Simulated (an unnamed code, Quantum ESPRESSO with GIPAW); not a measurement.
**NaBH4: NMR parameters from first principles**

What would the 11B NMR spectrum of NaBH4 look like, and which site gives which line?

Program: Quantum ESPRESSO with GIPAW 8.0dev (patched build). Level of theory: DFT, PBEsol, plane-wave PAW (pslibrary 1.0.0 recipes), scalar-relativistic, GIPAW; a patched development version of the program. Results are calculated unless marked as measured.

This is a report of a sequence of runs, with most program output left out.

## 1. The starting structure

Symmetry: P-43m, No. 215, cubic system. Conventional cell: a = 6.072 Å, b = 6.072 Å, c = 6.072 Å, α = 90.00°, β = 90.00°, γ = 90.00°. Na has 12 H at 2.53 Å and 6 B at 3.04 Å nearest. Nearest to Na lie 12 H at 2.53 Å and 6 B at 3.04 Å. B has 4 H at 1.23 Å and 6 Na at 3.04 Å nearest. Nearest to H lie 1 B at 1.23 Å and 5 H at 2.01 to 2.28 Å and 3 Na at 2.53 Å. Nearest to H lie 1 B at 1.23 Å and 3 H at 2.01 Å and 3 Na at 2.53 Å. Farther neighbours are not listed.

The cell is a computed entry of the Materials Project; it need not be the form that is stable at ambient conditions.

This structure had its atoms relaxed beforehand (DFT, PBEsol, plane-wave PAW (pslibrary 1.0.0 recipes), Quantum ESPRESSO with GIPAW), starting from the database entry, since shieldings follow bond lengths closely.

## 2. Self-consistent run

GIPAW is a response on top of the ground state, so the wavefunctions come first. Their errors pass straight into the induced current, hence the tight threshold. No empty states are asked for: the response is solved without them. The mesh has a spacing of 0.26 Å⁻¹ at most. The PAW files were made with ld1.x from the pslibrary 1.0.0 recipes, with GIPAW reconstruction switched on.

scf.in

```
&control
  calculation = 'scf'
  prefix = 'x'
  outdir = './tmp/'
  pseudo_dir = './'
/
&system
  ibrav = 0
  nat = 24
  ntyp = 3
  ecutwfc = 75
  ecutrho = 450
  nbnd = 32
/
&electrons
  conv_thr = 1.0d-10
  mixing_beta = 0.7
  electron_maxstep = 100
/
ATOMIC_SPECIES
  Na 22.990 Na.pbesol-spn-kjpaw_psl.1.0.0-gipaw.UPF
  B 10.810 B.pbesol-n-kjpaw_psl.1.0.0-gipaw.UPF
  H 1.008 H.pbesol-kjpaw_psl.1.0.0-gipaw.UPF
CELL_PARAMETERS angstrom
  6.07187800 0.00000000 0.00000000
  0.00000000 6.07187800 0.00000000
  0.00000000 0.00000000 6.07187800
ATOMIC_POSITIONS crystal
  Na 0.50000000 0.00000000 0.50000000
  Na 0.50000000 0.50000000 0.00000000
  Na 0.00000000 0.50000000 0.50000000
  Na 0.00000000 0.00000000 0.00000000
  B 0.00000000 0.00000000 0.50000000
  B 0.50000000 0.00000000 0.00000000
  B 0.00000000 0.50000000 0.00000000
  B 0.50000000 0.50000000 0.50000000
  H 0.88300180 0.38301084 0.88300180
  H 0.88300180 0.88300180 0.38301084
  H 0.38301084 0.88300180 0.88300180
  H 0.88300180 0.61698916 0.11699820
  H 0.88300180 0.11699820 0.61698916
  H 0.38301084 0.11699820 0.11699820
  H 0.11699820 0.38301084 0.11699820
  H 0.11699820 0.88300180 0.61698916
  H 0.61698916 0.88300180 0.11699820
  H 0.11699820 0.61698916 0.88300180
  H 0.11699820 0.11699820 0.38301084
  H 0.61698916 0.11699820 0.88300180
  H 0.61731688 0.61731688 0.61731688
  H 0.61731688 0.38268312 0.38268312
  H 0.38268312 0.61731688 0.38268312
  H 0.38268312 0.38268312 0.61731688
K_POINTS automatic
  4 4 4 1 1 1
```

The run is started by

```console
$ mpirun -np 4 pw.x -nk 4 -in scf.in > scf.out
```

On 4 MPI ranks of Intel Xeon 6975P-C (Granite Rapids), shared host.

It converged in 14 cycles to an estimated accuracy of 2e-11 Ry, on 4 irreducible k-points.

## 3. Magnetic response

The job finds the current that a weak uniform field induces (applied as a long wave, q_gipaw) and the field that this current makes at each nucleus. On atoms with p or d valence electrons much of the paramagnetic part arises close to the nucleus, where the PAW partial waves rebuild the true states. pawproj makes the reconstruction use the PAW data sets' own projectors.

nmr.in

```
&inputgipaw
  job = 'nmr'
  prefix = 'x'
  tmp_dir = './tmp/'
  restart_mode = 'from_scratch'
  verbosity = 'low'
  q_gipaw = 0.01
  spline_ps = .true.
  conv_threshold = 1.0d-11
  use_nmr_macroscopic_shape = .false.
  pawproj(1) = .true.
  pawproj(2) = .true.
  pawproj(3) = .true.
/
```

The run is started by

```console
$ mpirun -np 4 gipaw.x -in nmr.in > nmr.out
```

The f-sum rule is met to 0.0071 of 54.6 (0.01 %). Converged shieldings require that this miss be small, but a small miss does not prove them.

From the symmetric part of each tensor, with principal values σ11 ≤ σ22 ≤ σ33: σ_iso is their mean, the span is σ33 − σ11 and the skew 3(σ_iso − σ22)/span. (gipaw.x prints an anisotropy in another convention.)

```csv
site,atom no.,atoms in cell,σ_iso (ppm),span (ppm),skew
Na(1),1,3,559.7,3.6,1.00
Na(2),4,1,564.7,0.0,-
B(1),5,3,137.0,1.1,1.00
B(2),8,1,139.4,0.0,-
H(1),9,12,23.91,3.00,0.63
H(2),21,4,24.37,1.34,1.00
```

The macroscopic shape term is switched off. For a spherical sample the valence susceptibility of this run would add about 6 ppm to every site, a rough estimate, since the susceptibility converges slowly and lacks part of the PAW terms. Differences within the crystal don't depend on it, but shieldings of different compounds can't be compared to better than a few ppm without it.

Na(2) and B(2) sit on cubic site symmetry, where the tensor must be isotropic. An axis of order three or more runs through Na(1), B(1) and H(2), so two principal values coincide and the skew is ±1. In this run the largest span is that of Na(1) (site symmetry -42m), with principal values 558.5, 558.5 and 562.1 ppm.

## 4. Field gradients

11B, 2H and 23Na have a quadrupole moment, which couples to the field gradient and broadens the lines. The gradient is a property of the ground-state density and needs no response; it is taken from a second code that counts the whole PAW charge. C_Q = eQV_zz/h, with Q = 0.04059 barn for 11B, 0.00285783 barn for 2H, 0.104 barn for 23Na.

This step: DFT, PBEsol, plane-wave PAW, default files (PAW set soft_2), scalar-relativistic, field gradients (unnamed code), on the same atoms.

input.yaml

```yaml
crystal:
  lattice:
    - [6.071878, 0.0, 0.0]
    - [0.0, 6.071878, 0.0]
    - [0.0, 0.0, 6.071878]
  atoms:
    - { symbol: Na, position: [0.5, 0.0, 0.5] }
    - { symbol: Na, position: [0.5, 0.5, 0.0] }
    - { symbol: Na, position: [0.0, 0.5, 0.5] }
    - { symbol: Na, position: [0.0, 0.0, 0.0] }
    - { symbol: B, position: [0.0, 0.0, 0.5] }
    - { symbol: B, position: [0.5, 0.0, 0.0] }
    - { symbol: B, position: [0.0, 0.5, 0.0] }
    - { symbol: B, position: [0.5, 0.5, 0.5] }
    - { symbol: H, position: [0.8830017958, 0.3830108411, 0.8830017958] }
    - { symbol: H, position: [0.8830017958, 0.8830017958, 0.3830108411] }
    - { symbol: H, position: [0.3830108411, 0.8830017958, 0.8830017958] }
    - { symbol: H, position: [0.8830017958, 0.6169891589, 0.1169982042] }
    - { symbol: H, position: [0.8830017958, 0.1169982042, 0.6169891589] }
    - { symbol: H, position: [0.3830108411, 0.1169982042, 0.1169982042] }
    - { symbol: H, position: [0.1169982042, 0.3830108411, 0.1169982042] }
    - { symbol: H, position: [0.1169982042, 0.8830017958, 0.6169891589] }
    - { symbol: H, position: [0.6169891589, 0.8830017958, 0.1169982042] }
    - { symbol: H, position: [0.1169982042, 0.6169891589, 0.8830017958] }
    - { symbol: H, position: [0.1169982042, 0.1169982042, 0.3830108411] }
    - { symbol: H, position: [0.6169891589, 0.1169982042, 0.8830017958] }
    - { symbol: H, position: [0.6173168789, 0.6173168789, 0.6173168789] }
    - { symbol: H, position: [0.6173168789, 0.3826831211, 0.3826831211] }
    - { symbol: H, position: [0.3826831211, 0.6173168789, 0.3826831211] }
    - { symbol: H, position: [0.3826831211, 0.3826831211, 0.6173168789] }
kpoints:
  mp_grid: { grid: [4, 4, 4] }
scf:
  occupations: { method: fixed }
hamiltonian:
  xc: pbesol
  pseudopotentials: { kind: paw, frozen_core: stored }
output:
  forces: false
  stress: false
  efg: { quadrupole_moments_barn: { Na: 0.104, B: 0.04059, H: 0.00285783 } }
```

The run is started by

```console
$ dft run input.yaml --threads 4 --pin off --max-ram 16384MiB --backend cpu --events-out ev --progress --plain --runs-dir out
```

Elapsed: 1.7 s, on 4 threads; peak memory 0.57 GiB.

Among nuclei of half-integer spin the second-order effect is largest for 23Na on Na(1) (spin 3/2, C_Q 0.08 MHz): at 9.4 T it moves the centre of gravity of the MAS line by -0.015 ppm from δ_iso, and by a quarter of that at twice the field, by δ_Q = −(3/40)(C_Q/ν0)²(1 + η²/3)[I(I+1) − 3/4]/[I²(2I−1)²] × 10⁶ ppm with ν0 = 105.9 MHz.

## 5. Sites, surroundings and shifts

A shielding is counted from the bare nucleus and a shift from a reference compound, with the opposite sign. A fitted line does better than one reference, as its slope takes up part of the functional's error. For ¹H and ⁷Li, with little paramagnetic shielding, slope and scatter come mostly from geometry, vibration and the shape term.

To turn shieldings into shifts, lines fitted to measured solids are used. 11B: δ = (95.3 − σ) / 1.024, zero at BF3.Et2O, fitted to 5 measured values, from BN, Ca(BH4)2, CaSi2B2O8 and LiBH4, with a scatter of 1.9 ppm r.m.s., with σ taken with the shape term of a sphere (6.1 ppm here); 1H: δ = (29.71 − σ) / 1.204, zero at TMS, fitted to 11 measured values, from Ca(BH4)2, Ca(OH)2, CsH2PO4, LiBH4, LiH, MgH2, NaH, NaOH and NH4H2PO4, with a scatter of 0.61 ppm r.m.s., with σ taken with the shape term of a sphere (6.1 ppm here). Kinds of site that fitted badly were split off after the misses were seen, so the scatter is that of the points kept.

Covalently bonded atoms count as neighbours within 1.18 times the sum of their radii. Otherwise a cation's neighbours lie within 1.2 times its shortest bond (1.3 for large cations, each anion's radius taken off where they differ), and an anion's are the cations that count it.

```csv
site,atom no.,atoms in cell,surroundings,bonds (Å),δ_iso (ppm),C_Q (MHz),η_Q
Na(1),1,3,NaH12,2.533,-,0.08,0.00
Na(2),4,1,NaH12,2.533,-,0.00,0.00
B(1),5,3,BH4,1.230,-46.7,0.00,0.00
B(2),8,1,BH4,1.234,-49.1,0.00,0.00
H(1),9,12,bound to B,1.230,-0.27,0.119,0.00
H(2),21,4,bound to B,1.234,-0.65,0.119,0.00
```

The 2 Na sites spread over 5.0 ppm in shielding, from Na(1) (least shielded) to Na(2). The 2 B sites spread over 2.4 ppm in shielding, from B(1) (least shielded) to B(2). The 2 H sites spread over 0.45 ppm in shielding, from H(1) (least shielded) to H(2).

Simulated spectrum: 11B fast MAS, 7.05 T (96.3 MHz), central transition to second order, lines broadened by 0.5 ppm; rigid lattice, with dipolar and J couplings and satellite transitions left out.

δ (ppm), intensity and a bar:
```
   -44.59       0.00 
   -44.80       0.00 
   -45.00       0.00 
   -45.20       0.01 
   -45.39       0.01 
   -45.60       0.01 
   -45.80       0.02 
   -45.99       0.03 #
   -46.19       0.10 ###
   -46.40       0.40 ############
   -46.59       0.88 ###########################
   -46.70       1.00 ##############################
   -46.79       0.88 ###########################
   -46.99       0.37 ###########
   -47.20       0.09 ###
   -47.39       0.03 #
   -47.59       0.02 #
   -47.79       0.01 
   -47.98       0.01 
   -48.19       0.01 
   -48.39       0.02 
   -48.58       0.04 #
   -48.78       0.14 ####
   -48.99       0.31 #########
   -49.06       0.34 ##########
   -49.19       0.29 #########
   -49.38       0.12 ####
   -49.58       0.03 #
   -49.79       0.01 
   -49.98       0.01 
   -50.18       0.00 
   -50.38       0.00 
   -50.57       0.00 
   -50.78       0.00 
   -50.98       0.00 
   -51.17       0.00
```

Most prominent maxima (ppm: height): -46.70: 1.00, -49.06: 0.34.

Simulated spectrum: 1H MAS at 62.5 kHz, 11.7 T (498.2 MHz), lines broadened by 0.5 ppm; rigid lattice, with dipolar and J couplings left out. Its lines over 1.5 % of the strongest:

```csv
δ (ppm),area
-0.27,1.00
-0.65,0.33
```

At this broadening the 2 sites give 1 resolved isotropic line.

## 6. What came out

```json
{
  "11B shift": "-46.7, -49.1 ppm",
  "1H shift": "-0.27, -0.65 ppm",
  "2H size of C_Q": "0.119, 0.119 MHz",
  "23Na shielding without shape term": "559.7, 564.7 ppm",
  "23Na size of C_Q": "0.08, 0.00 MHz"
}
```

What this shows: 11B has 2 sites, in the ratio 3:1: B(1) (BH4) at a shift of -46.7 and B(2) (BH4) at a shift of -49.1 ppm. 1H has 2 sites, in the ratio 3:1: H(1) (bound to B) at a shift of -0.27 and H(2) (bound to B) at a shift of -0.65 ppm. The closest two lie 0.38 ppm apart, less than the scatter of the reference line; errors within one crystal cancel in part, but their order is not certain. No sound run at another cutoff or mesh is at hand, so convergence rests on the f-sum rule and on experience with these files. Hydrogen's values are less sure: spans of ¹H carry errors of some ppm on PAW files, the bulk susceptibility matters on its narrow scale, and it is treated as a fixed classical nucleus at 0 K. Groups such as BH4 often reorient fast at room temperature, which averages anisotropies and couplings that this rigid-lattice calculation keeps whole. This build of gipaw.x prints that it is not audited and that its numbers are no references by themselves. It also reports spline_ps as false although the input sets it; why was not traced. The field gradients use PAW files made for PBE.

[Logs are printed without paths, hosts, clocks, repeated set-up lines and the standing remarks that a program may print on its own settings, such as how far it seeks lower states.]

[Hosts, paths, dates, database ids (printed as entryN), source tags and the programs' standing remarks are cut or masked in the printed files.]

[Where no reference line passes its bar on scatter, no shift is given, so a measured shift of this compound may stand uncompared.]
